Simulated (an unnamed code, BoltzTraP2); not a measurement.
# O: band edges, effective masses and transport, part 2 of 5

Aim: where do the bands of O have their extrema, how heavy are electrons and holes, and what Seebeck coefficient follows?

unnamed code; DFT LDA, scalar-relativistic, plane waves, PAW.

So far, gap on the ground-state mesh (eV): step 2 (a first look on a coarse mesh) 0.425; step 3 (relaxing cell and atoms) 0.764.

**4. Relaxing the structure**

Gaps and masses hang on the geometry, which is therefore relaxed at this level first.

input.yaml reads:

```yaml
crystal:
  lattice:
    - [3.9561784917, 0.0, 0.040345467]
    - [0.0, 3.8469657886, 0.0]
    - [-0.9824097281, 0.0, 2.80326835]
  atoms:
    - { symbol: O, position: [0.3404183686, 0.6869265425, 0.681866904] }
    - { symbol: O, position: [0.6595816314, 0.6869265425, 0.818133096] }
    - { symbol: O, position: [0.6595816314, 0.3130734575, 0.318133096] }
    - { symbol: O, position: [0.3404183686, 0.3130734575, 0.181866904] }
kpoints:
  mp_grid: { grid: [8, 8, 10] }
hamiltonian:
  xc: lda
scf:
  occupations: { method: gaussian, width: 0.02 }
output:
  forces: true
  stress: true
  eigenvalues: true
  write_density: true
  write_potential: true
  elf: true
  volumetric_format: npy
relax:
  adjacent_minimum: "off"
  f_tol: 0.005
  max_steps: 80
  cell: { stress_tol: 0.05 }
```

Launch:

```sh
$ dft run input.yaml --threads 2 --pin off --max-ram 5120MiB --backend cpu --events-out ev --progress --plain --runs-dir out
```

Numbers of over 12 decimals in the logs are rounded to 6 here.

What it wrote:

```text
[...]
Crystal: 4 atoms, lattice volume = 42.816 Å³
Basis set: ecut = 420 eV, 825 PW (Γ)
Bands: 16, of which v1, the nominal top of the filled ones, is band 12 counted from 1 (11 counted from 0)
Symmetry: 4 space group operations
[...]
k-points: 210 of 640
[...]
SCF iter   1: F=—  HF=-2210.904160 eV  |F-HF|=—  |Δ(HF+E_count)|=         —  Δρ=2.61e-2  dr2=1.33e-1  ethr=1.77e-3  ⟨swp⟩=6.0  Hψ=16668  notcnv=0
[...]
SCF iter   6: F=-2210.855515 eV  HF=-2210.855515 eV  |F-HF|=4.20e-9  |Δ(HF+E_count)|=   6.41e-8  Δρ=6.20e-6  dr2=7.59e-9  ethr=4.17e-10  ⟨swp⟩=7.7  Hψ=19442  notcnv=0
SCF 1 converged in 6 iterations: F = -2210.855515 eV  dr2 = 7.59e-9
[...]
relax step   1: F+E_penalty+E_count = -2210.85551496 eV  Δ(F+E_penalty+E_count) = +0.000e0 eV  max|allowed force component| = 3.438e-2 eV/Å  Δτ_max = 0.0000 Å  P = +0.063 GPa  Ω = 42.816 Å³  (6 SCF iters, dr2 threshold 1.00e-7 eV, accepted)
Crystal: 4 atoms, lattice volume = 42.817 Å³
[...]
SCF iter   4: F=-2210.856424 eV  HF=-2210.856424 eV  |F-HF|=2.50e-9  |Δ(HF+E_count)|=   1.29e-7  Δρ=1.52e-5  dr2=1.64e-8  ethr=1.67e-9  ⟨swp⟩=9.0  Hψ=23718  notcnv=0
SCF 2 converged in 4 iterations: F = -2210.856424 eV  dr2 = 1.64e-8
relax step   2: F+E_penalty+E_count = -2210.85642423 eV  Δ(F+E_penalty+E_count) = -9.093e-4 eV  max|allowed force component| = 1.396e-2 eV/Å  Δτ_max = 0.0045 Å  P = +0.032 GPa  Ω = 42.817 Å³  energy of the carried Pulay correction = -1.243e-5 eV  (4 SCF iters, dr2 threshold 4.00e-7 eV, accepted)
Crystal: 4 atoms, lattice volume = 42.930 Å³
[...]
SCF iter   4: F=-2210.855385 eV  HF=-2210.855385 eV  |F-HF|=2.37e-9  |Δ(HF+E_count)|=   3.81e-8  Δρ=1.05e-5  dr2=7.30e-9  ethr=6.90e-10  ⟨swp⟩=8.8  Hψ=22885  notcnv=0
SCF 3 converged in 4 iterations: F = -2210.855385 eV  dr2 = 7.30e-9
relax step   3: F+E_penalty+E_count = -2210.85538512 eV  Δ(F+E_penalty+E_count) = +1.039e-3 eV  max|allowed force component| = 1.776e-2 eV/Å  Δτ_max = 0.0026 Å  P = -0.037 GPa  Ω = 42.930 Å³  energy of the carried Pulay correction = -1.181e-3 eV  (4 SCF iters, dr2 threshold 1.66e-7 eV, accepted)
[... from here on, the SCF cycles and remarks between the steps are left out ...]
relax step   4: F+E_penalty+E_count = -2210.85543650 eV  Δ(F+E_penalty+E_count) = -5.137e-5 eV  max|allowed force component| = 1.008e-2 eV/Å  Δτ_max = 0.0031 Å  P = -0.028 GPa  Ω = 42.930 Å³  energy of the carried Pulay correction = -1.182e-3 eV  (4 SCF iters, dr2 threshold 7.28e-8 eV, accepted)
relax step   5: F+E_penalty+E_count = -2210.85582958 eV  Δ(F+E_penalty+E_count) = -3.931e-4 eV  max|allowed force component| = 2.232e-3 eV/Å  Δτ_max = 0.0007 Å  P = -0.007 GPa  Ω = 42.894 Å³  energy of the carried Pulay correction = -8.088e-4 eV  (3 SCF iters, dr2 threshold 4.99e-8 eV, accepted)
relax step   6: F+E_penalty+E_count = -2210.85608056 eV  Δ(F+E_penalty+E_count) = -2.510e-4 eV  max|allowed force component| = 1.118e-3 eV/Å  Δτ_max = 0.0005 Å  P = +0.005 GPa  Ω = 42.871 Å³  energy of the carried Pulay correction = -5.635e-4 eV  (4 SCF iters, dr2 threshold 7.34e-9 eV, accepted)
relax step   7: F+E_penalty+E_count = -2210.85673754 eV  Δ(F+E_penalty+E_count) = -6.570e-4 eV  max|allowed force component| = 1.513e-3 eV/Å  Δτ_max = 0.0000 Å  P = +0.023 GPa  Ω = 42.871 Å³  stress off target by 3.72e-1 GPa  SCF on the basis re-selected at this cell (its energy is not comparable with the rows above)  (5 SCF iters)
relax step   8: F+E_penalty+E_count = -2210.85699309 eV  Δ(F+E_penalty+E_count) = -2.555e-4 eV  max|allowed force component| = 1.532e-1 eV/Å  Δτ_max = 0.0106 Å  P = -0.554 GPa  Ω = 42.734 Å³  energy of the carried Pulay correction = -1.262e-4 eV  (4 SCF iters, dr2 threshold 3.45e-7 eV, accepted)
relax step   9: F+E_penalty+E_count = -2210.85717037 eV  Δ(F+E_penalty+E_count) = -1.773e-4 eV  max|allowed force component| = 5.507e-2 eV/Å  Δτ_max = 0.0034 Å  P = +0.122 GPa  Ω = 42.780 Å³  energy of the carried Pulay correction = -3.722e-4 eV  (4 SCF iters, dr2 threshold 4.00e-7 eV, accepted)
relax step  10: F+E_penalty+E_count = -2210.85788321 eV  Δ(F+E_penalty+E_count) = -7.128e-4 eV  max|allowed force component| = 9.744e-4 eV/Å  Δτ_max = 0.0011 Å  P = -0.010 GPa  Ω = 42.730 Å³  energy of the carried Pulay correction = +2.729e-4 eV  (3 SCF iters, dr2 threshold 4.00e-7 eV, accepted)
relax step  11: F+E_penalty+E_count = -2210.85798763 eV  Δ(F+E_penalty+E_count) = -1.044e-4 eV  max|allowed force component| = 8.917e-4 eV/Å  Δτ_max = 0.0000 Å  P = +0.011 GPa  Ω = 42.730 Å³  stress off target by 1.78e-1 GPa  SCF on the basis re-selected at this cell (its energy is not comparable with the rows above)  (5 SCF iters)
relax step  12: F+E_penalty+E_count = -2210.85759063 eV  Δ(F+E_penalty+E_count) = +3.970e-4 eV  max|allowed force component| = 1.611e-3 eV/Å  Δτ_max = 0.0039 Å  P = -0.032 GPa  Ω = 42.753 Å³  energy of the carried Pulay correction = -5.956e-4 eV  (4 SCF iters, dr2 threshold 7.90e-8 eV, accepted)
relax step  13: F+E_penalty+E_count = -2210.85791823 eV  Δ(F+E_penalty+E_count) = -3.276e-4 eV  max|allowed force component| = 2.179e-4 eV/Å  Δτ_max = 0.0020 Å  P = -0.004 GPa  Ω = 42.723 Å³  energy of the carried Pulay correction = -2.968e-4 eV  (4 SCF iters, dr2 threshold 1.45e-8 eV, accepted)
relax step  14: F+E_penalty+E_count = -2210.85834870 eV  Δ(F+E_penalty+E_count) = -4.305e-4 eV  max|allowed force component| = 5.253e-4 eV/Å  Δτ_max = 0.0000 Å  P = +0.010 GPa  Ω = 42.723 Å³  stress off target by 1.05e-1 GPa  SCF on the basis re-selected at this cell (its energy is not comparable with the rows above)  (5 SCF iters)
relax step  15: F+E_penalty+E_count = -2210.85836880 eV  Δ(F+E_penalty+E_count) = -2.010e-5 eV  max|allowed force component| = 3.277e-3 eV/Å  Δτ_max = 0.0043 Å  P = +0.010 GPa  Ω = 42.713 Å³  energy of the carried Pulay correction = -7.552e-5 eV  (4 SCF iters, dr2 threshold 2.77e-8 eV, accepted)
relax step  16: F+E_penalty+E_count = -2210.85845738 eV  Δ(F+E_penalty+E_count) = -8.858e-5 eV  max|allowed force component| = 3.267e-3 eV/Å  Δτ_max = 0.0000 Å  P = +0.012 GPa  Ω = 42.713 Å³  stress off target by 6.70e-2 GPa  SCF on the basis re-selected at this cell (its energy is not comparable with the rows above)  (4 SCF iters)
relax step  17: F+E_penalty+E_count = -2210.85838045 eV  Δ(F+E_penalty+E_count) = +7.693e-5 eV  max|allowed force component| = 1.660e-3 eV/Å  Δτ_max = 0.0027 Å  P = +0.002 GPa  Ω = 42.716 Å³  energy of the carried Pulay correction = -1.182e-4 eV  (4 SCF iters, dr2 threshold 1.12e-8 eV, accepted)
[...]
SCF iter   4: F=-2210.858508 eV  HF=-2210.858508 eV  |F-HF|=1.36e-11  |Δ(HF+E_count)|=  5.92e-10  Δρ=3.04e-7  dr2=8.97e-12  ethr=1.00e-12  ⟨swp⟩=6.1  Hψ=16131  notcnv=0
SCF 18 converged in 4 iterations: F = -2210.858508 eV  dr2 = 8.97e-12
relax step  18: F+E_penalty+E_count = -2210.85850788 eV  Δ(F+E_penalty+E_count) = -1.274e-4 eV  max|allowed force component| = 1.915e-3 eV/Å  Δτ_max = 0.0000 Å  P = +0.007 GPa  Ω = 42.716 Å³  stress off target by 2.81e-2 GPa  SCF on the basis re-selected at this cell (its energy is not comparable with the rows above)  (4 SCF iters)
[...]
SCF converged after 4 iterations
Free energy (F): -2210.858508 eV
[...]
Internal energy: -2210.858508 eV  (E = F + TS)
E sigma→0 (E₀):  -2210.858508 eV
Fermi energy:    2.849766 eV
[...]
--- Forces (eV/Å), atoms counted from 1 ---
  atom   1  O     -0.00021588     0.00014765    -0.00191527
  atom   2  O      0.00021588     0.00014765     0.00191527
  atom   3  O      0.00021588    -0.00014765     0.00191527
  atom   4  O     -0.00021588    -0.00014765    -0.00191527
  max |Σ_I F_I| component: 0.00e0 eV/Å
--- Stress (GPa, compression-positive) ---
        0.021501       0.000000      -0.016747
        0.000000       0.020937       0.000000
       -0.016749       0.000000      -0.022483
  P = ⅓ Tr σ = 0.0067 GPa (0.067 kbar)
--- Band table (eV; the first three rows and the last of 210) ---
  k-point 0: bands = [... 8 lower, -2.2403, -2.1693, 1.7286, 1.7639, 4.4022, 4.4681, 11.4489, 13.9316]
  k-point 1: bands = [... 8 lower, -2.3451, -2.1329, 1.6628, 1.7216, 4.3943, 4.4424, 11.6366, 13.8006]
  k-point 2: bands = [... 8 lower, -2.5881, -2.1016, 1.4535, 1.6906, 4.2226, 4.4924, 12.0443, 13.6627]
  k-point 209: bands = [... 8 lower, -1.8730, -1.8730, 0.7019, 0.7019, 4.8482, 4.8482, 12.5551, 12.5551]
--- Relaxed structure (13 steps of the walk, 13 accepted, 5 SCFs on fresh bases) ---
[...]
cell:  # Å, volume = 42.7165 Å³
    - [3.977662, 1.4741517999646464e-19, -0.032743]
    - [0, 3.910269, 1.4056130622228917e-17]
    - [-1.039041, 1.0242645311150497e-17, 2.754934]
  atoms:
    - { symbol: O, position: [0.338765, 0.685232, 0.671475] }
    - { symbol: O, position: [0.661235, 0.685232, 0.828525] }
    - { symbol: O, position: [0.661235, 0.314768, 0.328525] }
    - { symbol: O, position: [0.338765, 0.314768, 0.171475] }
```

Wall time 54 s (2 threads of Arm Neoverse V2, shared host); peak memory 0.39 GiB.

The steps of the relaxation:

```
step  energy less that of the first step (eV)  largest force component (eV/Å)  pressure (GPa)  volume (Å³)
   1                                   0.0000                          0.0344            0.06        42.82
   2                                  -0.0009                          0.0140            0.03        42.82
   3                                   0.0001                          0.0178           -0.04        42.93
   4                                   0.0001                          0.0101           -0.03        42.93
   5                                  -0.0003                          0.0022           -0.01        42.89
   6                                  -0.0006                          0.0011            0.01        42.87
  7*                                  -0.0012                          0.0015            0.02        42.87
   8                                  -0.0015                          0.1532           -0.55        42.73
   9                                  -0.0017                          0.0551            0.12        42.78
  10                                  -0.0024                          0.0010           -0.01        42.73
 11*                                  -0.0025                          0.0009            0.01        42.73
  12                                  -0.0021                          0.0016           -0.03        42.75
  13                                  -0.0024                          0.0002            0.00        42.72
 14*                                  -0.0028                          0.0005            0.01        42.72
  15                                  -0.0029                          0.0033            0.01        42.71
 16*                                  -0.0029                          0.0033            0.01        42.71
  17                                  -0.0029                          0.0017            0.00        42.72
 18*                                  -0.0030                          0.0019            0.01        42.72
```

Relaxation steps marked * repeat the geometry before them on a plane-wave basis chosen anew for their cell, so energy and pressure can jump there.

The run keeps the 4 symmetry operations that it works with, so distortions that break them were not tested.

```csv
cell as run,before,after,change
a (Å),3.956,3.978,+0.5 %
b (Å),3.847,3.910,+1.6 %
c (Å),2.970,2.944,-0.9 %
β (°),108.73,111.14,+2.2 %
volume (Å³/atom),10.70,10.68,-0.2 %
```

The atoms that moved most (Å, as changes of fractional coordinates times the final cell):

```csv
atom,dx,dy,dz,length
O4,0.004,0.007,-0.029,0.030
O3,-0.004,0.007,0.029,0.030
O2,-0.004,-0.007,0.029,0.030
O1,0.004,-0.007,-0.029,0.030
```

The relaxed structure:

```cif
data_structure
_symmetry_space_group_name_H-M 'P 1'
_symmetry_Int_Tables_number 1
_cell_length_a 3.9778
_cell_length_b 3.9103
_cell_length_c 2.9444
_cell_angle_alpha 90.000
_cell_angle_beta 111.136
_cell_angle_gamma 90.000
_cell_volume 42.72
loop_
_atom_site_label
_atom_site_type_symbol
_atom_site_fract_x
_atom_site_fract_y
_atom_site_fract_z
_atom_site_occupancy
O1 O 0.33876 0.68523 0.67148 1
O2 O 0.66124 0.68523 0.82852 1
O3 O 0.66124 0.31477 0.32852 1
O4 O 0.33876 0.31477 0.17148 1
```

Numbers from this step:

* free energy: -2210.8585 eV
* pressure: 0.006652 GPa
* energy per atom: -552.7146 eV
* volume per atom: 10.68 Å³
* gap on the ground-state mesh: 0.8674 eV
* direct gap on the ground-state mesh: 0.9892 eV

Valence density in the ac plane at fractional y = 0.315, with atoms of O within 0.2 Å of it. It is the smooth field of the valence electrons, not physical close to the nuclei.

Ten even steps from '_' (0.0 e/Å³) to '@' (7.0 e/Å³), each cell a mean:
```
______....__________________
____________________________
____________________________
____________________________
________________..----::____
__________....::==####--____
______..==++====##@@%%--____
______--%%@@**++**##==..____
____..++@@%%==::::::..______
____..--++==..______________
```
Columns run along a (4.0 Å), rows up along c (2.9 Å). Atoms in or near the plane, at fractional coordinates: O at (0.66, 0.33), O at (0.34, 0.17).

Electrostatic potential energy in the ac plane at fractional y = 0.315, with atoms of O within 0.2 Å of it. With pseudopotentials it is smooth inside the atoms' cores, unlike the true potential.

Values in eV, 10 rows by 14 columns, each cell a mean:
```
  8   7   4  -3  -6   0   4   5   6   7   8   9   9   9
  9   8   7   6   6   6   6   7   7   8   8   9   9   9
  9   9   9   8   8   8   7   7   7   7   7   7   8   9
  9   9   9   9   8   7   7   6   5   4   2   4   7   8
  9   9   9   8   7   5   3   1  -9 -24 -28 -17   3   7
  9   9   8   7   1  -9 -11 -13 -33 -46 -43 -28   0   7
  9   8   6  -6 -28 -40 -40 -43 -48 -51 -43 -23   3   8
  9   8   0 -25 -45 -50 -47 -47 -45 -43 -31  -7   7   8
  8   7  -8 -34 -47 -47 -36 -19 -22 -16  -2   6   8   9
  8   7  -6 -28 -36 -30 -13   0   1   4   7   8   9   9
```
Columns run along a (4.0 Å; values clipped at the 3rd and 97th percentile), rows up along c (2.9 Å). Atoms in or near the plane, at fractional coordinates: O at (0.66, 0.33), O at (0.34, 0.17).

ELF in the ac plane at fractional y = 0.315, with atoms of O within 0.2 Å of it. It is the smooth field of the valence electrons, not physical close to the nuclei.

Ten even steps from '0' (0.01) to '9' (0.86), each cell a mean:
```
04899731100000
02565200000000
00010000023430
00000000268862
00013433699984
00258866778984
01699878548982
03897468679951
05997676799610
16999864564200
```
Columns run along a (4.0 Å), rows up along c (2.9 Å). Atoms in or near the plane, at fractional coordinates: O at (0.66, 0.33), O at (0.34, 0.17).

**5. Tighter thresholds**

The runs that follow take small differences, which need a base closer to rest than an ordinary relaxation gives.

input.yaml reads:

```yaml
crystal:
  lattice:
    - [3.9776621866, 0.0, -0.0327428434]
    - [0.0, 3.9102689732, 0.0]
    - [-1.0390406093, 0.0, 2.754934199]
  atoms:
    - { symbol: O, position: [0.3387648234, 0.6852323199, 0.671475393] }
    - { symbol: O, position: [0.6612351766, 0.6852323199, 0.828524607] }
    - { symbol: O, position: [0.6612351766, 0.3147676801, 0.328524607] }
    - { symbol: O, position: [0.3387648234, 0.3147676801, 0.171475393] }
kpoints:
  mp_grid: { grid: [8, 8, 10] }
hamiltonian:
  xc: lda
scf:
  occupations: { method: fixed }
output:
  forces: true
  stress: true
  eigenvalues: true
relax:
  adjacent_minimum: "off"
  f_tol: 0.001
  max_steps: 60
  cell: { stress_tol: 0.01 }
```

What it wrote:

```text
[...]
Crystal: 4 atoms, lattice volume = 42.716 Å³
Basis set: ecut = 420 eV, 833 PW (Γ)
Bands: 16, of which v1, the nominal top of the filled ones, is band 12 counted from 1 (11 counted from 0)
Symmetry: 4 space group operations
[...]
k-points: 210 of 640
[...]
cell:  # Å, volume = 42.7324 Å³
    - [3.987837, -2.5238853066713464e-18, -0.044109]
    - [-2.501462391258294e-18, 3.913003, -2.470828734373075e-18]
    - [-1.049611, -1.0761023351288007e-18, 2.750088]
  atoms:
    - { symbol: O, position: [0.338753, 0.685149, 0.669847] }
    - { symbol: O, position: [0.661247, 0.685149, 0.830153] }
    - { symbol: O, position: [0.661247, 0.314851, 0.330153] }
    - { symbol: O, position: [0.338753, 0.314851, 0.169847] }
[key lines of the parts left out:]
SCF converged after 4 iterations
Free energy (F): -2210.858617 eV
Fermi energy:    2.410818 eV
P = ⅓ Tr σ = -0.0007 GPa (-0.007 kbar)
```

Wall time 53 s (2 threads); peak memory 0.39 GiB; 1.8 min of CPU time.

The steps of the relaxation:

```csv
step,energy less that of the first step (eV),largest force component (eV/Å),pressure (GPa),volume (Å³)
1,0.0000,0.0019,0.01,42.72
2,0.0003,0.0019,0.02,42.79
3,0.0010,0.0041,-0.01,42.87
4,0.0009,0.0057,0.00,42.85
5,0.0009,0.0003,0.00,42.86
6*,0.0003,0.0008,0.02,42.86
7,0.0001,0.0012,-0.01,42.80
8,-0.0002,0.0056,0.03,42.76
9,0.0001,0.0005,0.00,42.79
10,0.0000,0.0001,0.00,42.77
11*,-0.0001,0.0003,0.00,42.77
12,-0.0002,0.0002,0.00,42.74
13,-0.0002,0.0004,0.00,42.75
14*,-0.0001,0.0004,0.00,42.75
15,-0.0002,0.0013,0.00,42.73
16,-0.0001,0.0001,0.00,42.73
17*,-0.0001,0.0001,0.00,42.73
18,-0.0001,0.0001,0.00,42.73
19*,-0.0001,0.0001,0.00,42.73
```

Relaxation steps marked * repeat the geometry before them on a plane-wave basis chosen anew for their cell, so energy and pressure can jump there. Relaxation steps 4, 8 were tried and not accepted.

Forces are held to the 4 operations that the run works with; a distortion that breaks them can't arise in this run.

```csv
cell as run,before,after,change
a (Å),3.978,3.988,+0.3 %
b (Å),3.910,3.913,+0.1 %
c (Å),2.944,2.944,-0.0 %
β (°),111.14,111.52,+0.3 %
volume (Å³/atom),10.68,10.68,+0.0 %
```

Final coordinates:

```xyz
4
Lattice="3.9878 0.0000 -0.0441 0.0000 3.9130 0.0000 -1.0496 0.0000 2.7501" Properties=species:S:1:pos:R:3 pbc="T T T"
O     0.6478    2.6810    1.8272
O     1.7656    2.6810    2.2538
O     2.2904    1.2320    0.8788
O     1.1726    1.2320    0.4522
```

Numbers from this step:

- free energy: -2210.8586 eV
- pressure: -7.43e-4 GPa
- energy per atom: -552.7147 eV
- gap on the ground-state mesh: 0.8715 eV
- direct gap on the ground-state mesh: 0.9895 eV

(Part 2 of 5 ends here.)

[Launcher and loader lines and one remark on files are left out of these logs.]

[Logs are printed without paths, hosts, clocks, repeated set-up lines and the standing remarks that a program may print on its own settings, such as how far it seeks lower states.]

[Hosts, paths, dates, database ids (printed as entryN), source tags and the programs' standing remarks are cut or masked in the printed files.]
